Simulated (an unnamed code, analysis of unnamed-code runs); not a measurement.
# V_Al (−1) in a 72-atom cell of AlN (P6_3mc), part 2 of 2

Aim: the structure, spin and electronic states of V_Al in AlN (P6_3mc) with charge −1. The model is a cell of 72 host atoms with 1 Al taken out.

unnamed code; plane-wave PAW DFT, PBE; relaxation and single points of a defect supercell at fixed charge in a uniform background.

So far: The starting structure; Geometry, PBE.

In doubt: warnings of the run leave room for a lower electronic state (step 2), so energies may not be the lowest and differences between runs may mislead.

## 2. Geometry, PBE (continued)

Level of this step: plane-wave PAW DFT, PBE; relaxation of all atoms of a defect supercell at fixed charge in a uniform background; PAW set soft_1 (unnamed code).

The steps of the relaxation:

```csv
step,energy less that of the first step (eV),largest force component (eV/Å)
1,0.0000,2.6730
2,-2.1381,1.2407
3,-2.9772,0.1466
4,-2.9878,0.0684
5,-2.9886,0.0415
6,-2.9888,0.0052
7,-2.9888,0.0050
```

The atoms that moved most (Å, from the sites as typed, ahead of the random displacement, the mean shift of all atoms taken out):

```csv
atom,dx,dy,dz,length
N39,0.000,0.000,0.305,0.305
N42,0.000,0.213,-0.083,0.229
N34,0.184,-0.107,-0.082,0.228
N11,-0.183,-0.106,-0.081,0.226
Al37,0.000,0.000,-0.082,0.082
N15,-0.033,-0.019,0.025,0.045
N38,0.033,-0.019,0.024,0.045
N46,0.000,0.038,0.024,0.045
```

The largest force component ends at 0.0050 eV/Å, within the tolerance of 0.01 eV/Å. The energy fell by 2.99 eV, counted from the randomly displaced start.

The atoms nearest to the centre after the run:

```csv
atom,distance (Å)
N34,2.122
N42,2.127
N11,2.133
N39,2.227
Al36,3.091
Al33,3.094
Al44,3.094
Al40,3.097
Al13,3.099
Al9,3.100
Al57,3.110
Al65,3.113
Al26,3.114
Al41,3.121
Al2,3.123
Al10,3.126
```

## 3. Single point on the relaxed structure

Defect states can disperse in a cell of this size, so the energy is taken again at a 2×2×2 shifted mesh, on the relaxed structure. This run also reports how far each state near the gap is spread.

The sampling is now a 2×2×2 shifted mesh.

qm1.point/input.yaml reads:

```yaml
crystal:
  checkpoint: "../qm1.relax_smeared.run"
  host: checkpoint
total_charge: -1
basis:
  ecutwfc: 420
  xc_grid: 2
hamiltonian:
  xc: pbe
  pseudopotentials: { kind: paw, paw: { folder: soft_1 } }
kpoints:
  mp_grid: { grid: [2, 2, 2], shift: [0.5, 0.5, 0.5] }
scf:
  occupations: { method: fermi_dirac, width: 0.01 }
  max_iter: 60
output:
  forces: true
  eigenvalues: true
  charged_corrections:
    epsilon: [4.49, 4.49, 4.72]
    static_epsilon: [8.15, 8.15, 9.65]
    defect_position: [0.444444, 0.555556, 0.499618]
  eigenstates: { localisation: true }
  populations: true
  band_densities: [{ bands: [v1, v1] }, { bands: [c1, c1] }]
  write_density: true
  write_potential: true
  volumetric_format: npy
checkpoint:
  read: "../qm1.relax_smeared.run"
  write: "../qm1.point.run"
  compress: false
  write_wavefunctions: false
  write_every: 100000
```

The run is started by

```
dft run input.yaml --threads 4 --pin off --max-ram 7536MiB --backend cpu --events-out ev --progress --plain --runs-dir out
```

Numbers of over 12 decimals in the logs are rounded to 6 here.

What it wrote:

```text
[...]
crystal.checkpoint: the structure is that of <dir>, a `relax` run, at its step 7: its result, under pbe at a charge of -1 e; 71 atoms read, 0 with a starting moment; crystal.structure_sha256 for this input is
[...]
Crystal: 71 atoms, lattice volume = 766.132 Å³
Basis set: ecut = 420 eV, 14913 PW (Γ), exchange–correlation on 128×128×144 points (8 copies of the dense FFT grid, shifted against one another)
Bands: 214, of which v1, the nominal top of the filled ones, is band 143 counted from 1 (142 counted from 0)
Symmetry: 1 space group operations
[...]
k-points: 4 of 8 (time reversal used)
[...]
Stability of the state it starts from, as read at its close in the unpolarized treatment: not read negative (Ritz values of 1 − χ₀K, real part plus size of imaginary part, from 2.7 to 6.9, by its mixing steps under no symmetry)
[...]
SCF iter  13: F=-32718.994399 eV  HF=-32718.994399 eV  |F-HF|=1.10e-8  |Δ(HF+E_count)|=   8.88e-9  Δρ=1.37e-6  dr2=1.85e-8  ethr=3.50e-11  ⟨swp⟩=12.0  Hψ=5480  notcnv=0
SCF 1 converged in 13 iterations: F = -32718.994399 eV  dr2 = 1.85e-8
[...]
SCF converged after 13 iterations
Free energy (F): -32718.994399 eV
[...]
Internal energy: -32718.975362 eV  (E = F + TS)
E sigma→0 (E₀):  -32718.984880 eV
Entropy (-TS):   -0.019037 eV (-0.268 meV/atom)
Fermi energy:    7.322517 eV
[...]
--- Forces (eV/Å), atoms counted from 1 ---
  atom   1  Al     0.01210268     0.01177018     0.08609547
  atom   2  Al     0.02496582     0.04084908     0.04437369
  [... 6 atoms left out ...]
  atom   9  Al     0.00397336     0.04400177     0.12716765
  [... 1 atom left out ...]
  atom  11  N      0.02403109     0.09261250     0.01162030
  [... 1 atom left out ...]
  atom  13  Al    -0.15331573    -0.08845432     0.00837392
  [... 19 atoms left out ...]
  atom  33  Al    -0.03490273     0.01626243     0.13174427
  atom  34  N     -0.01655995     0.01329052     0.11922385
  [... 1 atom left out ...]
  atom  36  Al     0.13051893    -0.07758702     0.00028189
  [... 2 atoms left out ...]
  atom  39  N      0.07683096    -0.03795706    -0.26145318
  atom  40  Al    -0.04009992    -0.02869501     0.12375205
  [... 1 atom left out ...]
  atom  42  N     -0.06526582    -0.07022550     0.02415151
  [... 1 atom left out ...]
  atom  44  Al    -0.00156574     0.17522395     0.00611621
  [... 27 atoms left out ...]
  max |Σ_I F_I| component: 7.26e-5 eV/Å
[...]
F Makov-Payne    = n/a  (the rows are of the electrons' constant alone; dft place-levels tells what screens the charge)
[...]
--- Band table (eV) ---
[...]
[... further k-points left out ...]
--- Löwdin populations: 71 sites ---
  site symbol       q [e]
     0     Al      1.9332
     1     Al      1.9315
  [... 6 atoms left out ...]
     8     Al      1.9300
  [... 1 atom left out ...]
    10      N      5.8789
  [... 1 atom left out ...]
    12     Al      1.9242
  [... 19 atoms left out ...]
    32     Al      1.9305
    33      N      5.8820
  [... 1 atom left out ...]
    35     Al      1.9248
  [... 2 atoms left out ...]
    38      N      5.9555
    39     Al      1.9300
  [... 1 atom left out ...]
    41      N      5.8787
  [... 1 atom left out ...]
    43     Al      1.9243
  [... 27 atoms left out ...]
  spilling = 0.007841 (of n_electrons = 286.000000)
--- Band densities, each state counted as filled ---
  window                                       electrons  max residual (eV)  cut levels
  bands: [v1, v1]                               2.000000             1.1e-9           0
  bands: [c1, c1]                               2.000000             7.5e-9           0
```

It took 1.8 min on 4 threads of Arm Neoverse N1, shared host; peak memory 3 GiB; 6.6 min of CPU time.

Under PBE at a 2×2×2 shifted mesh the largest force component on this structure is 0.26 eV/Å, so it isn't at rest in these settings.

From eigenstates.tsv, first k-point; energies on the run's zero. The participation number counts the atoms that a state is spread over, of 71; bands count from 0.

```csv
spin,band,energy (eV),occupation,participation,largest share on,share
both,138,6.312,2.00,36.1,N34,0.07
both,139,6.377,2.00,37.7,N11,0.08
both,140,6.564,2.00,12.9,N34,0.16
both,141,6.894,2.00,6.1,N11,0.29
both,142,7.300,1.82,6.9,N39,0.29
both,143,7.334,0.47,5.6,N34,0.37
both,144,11.937,0.00,65.6,Al53,0.02
both,145,11.957,0.00,63.0,N31,0.03
both,146,12.033,0.00,63.3,N23,0.02
both,147,12.218,0.00,60.6,Al22,0.03
both,148,12.312,0.00,61.6,Al60,0.03
```

Löwdin populations of the atoms near the centre, and their excess over far atoms of the same element, which can also hold differences between inequivalent host sites (the log counts sites from 0):

```csv
atom,distance from the centre (Å),electrons,excess
N34,2.12,5.882,-0.134
N42,2.13,5.879,-0.137
N11,2.13,5.879,-0.137
N39,2.23,5.956,-0.060
Al36,3.09,1.925,-0.007
Al33,3.09,1.930,-0.001
Al44,3.09,1.924,-0.008
Al40,3.10,1.930,-0.002
```

Electrostatic potential energy in the ac plane at fractional y = 0.556, through the centre, with atoms of Al and N within 0.45 Å of it. With pseudopotentials it is smooth inside the atoms' cores, unlike the true potential.

Ten even steps from '0' (-35 eV) to '9' (14 eV), each cell a mean:
```
76886688866986788767876788
86556888875556888875557888
88878899988778899988788999
89999888899899888889998888
88999877888788877889998877
88667876784126766787678766
85003777772004877762027767
84002888885137888861016888
87436899999899999985358989
87667899999999999887678899
76665789999999999866766888
66997689999999999768985788
76886689999999999867976888
86556899999999999876567888
98888999999999999988888999
89999988999999988899999888
88999877889999877889998877
88668876788778766787678766
85104876773015876772027777
84002888872004888861016888
87436898986347998985358999
87667899987778899887678899
75665789875666889866766888
66997688867986788758985788
```
Columns run along a (9.4 Å; values clipped at the 3rd and 97th percentile), rows up along c (10.0 Å). Atoms in or near the plane, at fractional coordinates: Al at (0.11, 0.50), N at (0.11, 0.19), Al at (0.11, 0.00), N at (0.11, 0.69), N at (0.44, 0.19), Al at (0.44, 0.99), N at (0.44, 0.72), Al at (0.78, 0.50), N at (0.78, 0.19), Al at (0.78, 0.00), N at (0.78, 0.69).

Valence density in the ac plane at fractional y = 0.556, through the centre, with atoms of Al and N within 0.45 Å of it. It is the smooth field of the valence electrons, not physical close to the nuclei.

Values in e/Å³, 13 rows by 16 columns, each cell a mean:
```
0.3 0.1 0.1 0.3 0.5 0.4 0.2 0.1 0.3 0.4 0.4 0.2 0.1 0.2 0.4 0.5
0.2 0.1 0.1 0.2 0.2 0.2 0.2 0.1 0.2 0.2 0.2 0.1 0.1 0.1 0.2 0.3
0.2 0.4 0.3 0.2 0.1 0.3 0.7 1.0 0.5 0.2 0.1 0.3 0.4 0.3 0.2 0.1
0.7 2.5 2.3 0.6 0.2 0.5 2.3 3.1 1.2 0.2 0.3 1.2 2.8 1.7 0.4 0.2
0.5 2.0 1.8 0.4 0.1 0.2 0.6 0.9 0.4 0.1 0.2 0.9 2.2 1.2 0.2 0.1
0.2 0.3 0.3 0.2 0.1 0.0 0.0 0.1 0.0 0.1 0.1 0.2 0.3 0.2 0.1 0.1
0.3 0.1 0.1 0.3 0.2 0.1 0.0 0.0 0.0 0.1 0.3 0.2 0.1 0.2 0.3 0.4
0.3 0.1 0.2 0.3 0.3 0.1 0.0 0.0 0.1 0.2 0.3 0.2 0.1 0.2 0.3 0.4
0.1 0.1 0.1 0.1 0.1 0.1 0.1 0.1 0.1 0.1 0.1 0.1 0.1 0.1 0.1 0.2
0.4 1.2 1.0 0.3 0.1 0.3 0.8 1.1 0.5 0.2 0.2 0.6 1.3 0.8 0.3 0.2
0.8 3.0 2.6 0.6 0.2 0.4 2.2 3.2 1.2 0.2 0.3 1.4 3.2 2.0 0.4 0.2
0.3 0.9 0.8 0.2 0.1 0.2 0.7 1.0 0.4 0.1 0.1 0.4 1.0 0.6 0.2 0.1
0.2 0.1 0.1 0.2 0.2 0.2 0.1 0.1 0.2 0.2 0.2 0.2 0.1 0.1 0.2 0.2
```
Columns run along a (9.4 Å), rows up along c (10.0 Å). Atoms in or near the plane, at fractional coordinates: Al at (0.11, 0.50), N at (0.11, 0.19), Al at (0.11, 0.00), N at (0.11, 0.69), N at (0.44, 0.19), Al at (0.44, 0.99), N at (0.44, 0.72), Al at (0.78, 0.50), N at (0.78, 0.19), Al at (0.78, 0.00), N at (0.78, 0.69).

From the caveats of place-levels on the PBE run of this state at a 2×2×2 shifted mesh, each cut to its opening words:

- charge −1: it parts from the run at its places by a charge that spreads by about 2.2 Å along one vector (1.7 Å or more is wide), by its potential at epsilon [4.49, 4.49, [...]

## 4. Results

```json
{"charge": "−1", "total moment": "none, the run has no spin polarisation", "energy over the lowest state of this charge, uncorrected": "0.28 eV", "energy gained in the first finished relaxation of this state as set up": "2.99 eV, from the randomly displaced start", "largest displacement from the ideal sites": "0.31 Å", "atoms nearest to the centre": "N 2.12, N 2.13, N 2.13, N 2.23, Al 3.09, Al 3.09, Al 3.09, Al 3.10, Al 3.10, Al 3.10, Al 3.11, Al 3.11, Al 3.11, Al 3.12 Å", "correction by place-levels, image charge and alignment (PBE)": "0.53 eV", "states at the filling edge": "filled in part"}
```

In words: At charge −1 the cell relaxes by 2.99 eV from its start (a figure that depends in part on that start) in its first finished relaxation; after the last one (PBE) atoms stand up to 0.31 Å from the ideal sites. place-levels (PBE) holds charge −1 at 2 μB (lowest) and 0 μB (0.30 eV over the lowest), and puts (0/−1) at 1.03 eV above the valence top, with a gap of 4.02 eV. Another run of this charge, with another spin or start, lies 0.28 eV lower under PBE at a 2×2×2 shifted mesh, so this is not the ground state. The energy fell by 2.989 eV from the randomly displaced start; against the sites as typed, N39 ends farthest off, by 0.31 Å, once the mean shift is taken out. Under PBE at a 2×2×2 shifted mesh, some levels at the filling edge are filled in part, under a smearing of 0.01 eV. Keep in mind: PBE makes the gap too small and tends to spread out bound carriers; force components of up to 0.26 eV/Å remain in a run at the final settings.

[Logs are printed without paths, hosts, clocks, repeated set-up lines and the standing remarks that a program may print on its own settings, such as how far it seeks lower states.]

[Hosts, paths, dates, database ids (printed as entryN), source tags and the programs' standing remarks are cut or masked in the printed files.]

[A defect's name tells the site on which it was built; relaxed atoms can leave that site.]

[For some hosts the program warned that the k-mesh of the response run may be too coarse for force constants and the static dielectric constant; such warnings are not shown here.]
